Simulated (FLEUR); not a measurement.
Computed results, one entry a study.

### MnCO3: which magnetic order is lowest

The structure is trigonal, space group R3c (No. 161). Conventional cell: a = 4.778 Å, b = 4.778 Å, c = 15.508 Å, α = 90.00°, β = 90.00°, γ = 120.00°. Nearest to Mn lie 6 O at 2.18 to 2.19 Å. Nearest to C lie 3 O at 1.29 Å. Nearest to O lie 1 C at 1.29 Å and 2 Mn at 2.18 to 2.19 Å. Farther neighbours and most contacts between anions are not listed.

```xyz
10
Lattice="2.3889 1.3792 5.1692 -2.3889 1.3792 5.1692 0.0000 -2.7585 5.1692" Properties=species:S:1:pos:R:3 pbc="T T T"
Mn    0.0000    0.0000   15.3505
Mn    0.0000    0.0000    7.5968
C     0.0000    0.0000   11.4806
C     0.0000    0.0000    3.7268
O    -0.6429   -1.6383    8.8945
O     1.7402    0.2624    8.8945
O    -1.0974    1.3759    8.8945
O     1.0974   -1.3826    6.3100
O    -1.7460   -0.2590    6.3100
O     0.6487    1.6416    6.3100
```

```
method                                                                   : PBE with U = 4 eV on Mn d; all-electron FLAPW, Dirac cores, scalar-relativistic bands
program                                                                  : FLEUR MaX-R8.1
settings of one run                                                      : kmax 4.4 1/bohr, gmax 13.2 1/bohr, muffin tin radii Mn: 2.8, C: 1.19, O: 1.19 bohr, lmax Mn: [10, 8], C: [6, 4], O: [6, 4], hist occupations, smearing width 0.05 eV, mixer Anderson, mixing 0.05, max iterations 120, stop 0.0001 me/bohr³, collinear spin, 6×6×6 k-mesh, double counting FLL, mesh matched on, starting moments 4.5 -4.5 0 0 0 0 0 0 0 0 μB
cost                                                                     : 3 runs, 18 min in all on 4 MPI ranks of Intel Xeon Platinum 8488C (Sapphire Rapids), shared host (the runs of this entry)
notes                                                                    : Only 3 starts were tried; other patterns of signs, canted and longer-period orders were not.
lowest state found                                                       : antiferromagnetic (initial antiferro +-)
largest site spin moment                                                 : 4.76 μB
next finished state                                                      : ferromagnetic, 12.0 meV a seeded atom higher
spinless run over the lowest (under a U no clean measure of the moments) : 4666 meV a seeded atom
```

The lowest state found is antiferromagnetic, reached from the start antiferro +-, with moments up to 4.76 μB. The next finished state costs 12 meV a seeded atom.

[Logs and program files are shortened in this print: banners, set-up blocks, solver, clock and traceback lines can be left out without a mark of their own.]

[Logs are printed without paths, hosts, clocks, repeated set-up lines and the standing remarks that a program may print on its own settings, such as how far it seeks lower states.]

[Hosts, paths, dates, database ids (printed as entryN), source tags and the programs' standing remarks are cut or masked in the printed files.]

[Where a cell is said to come from a database of computed structures, the database is the Materials Project.]
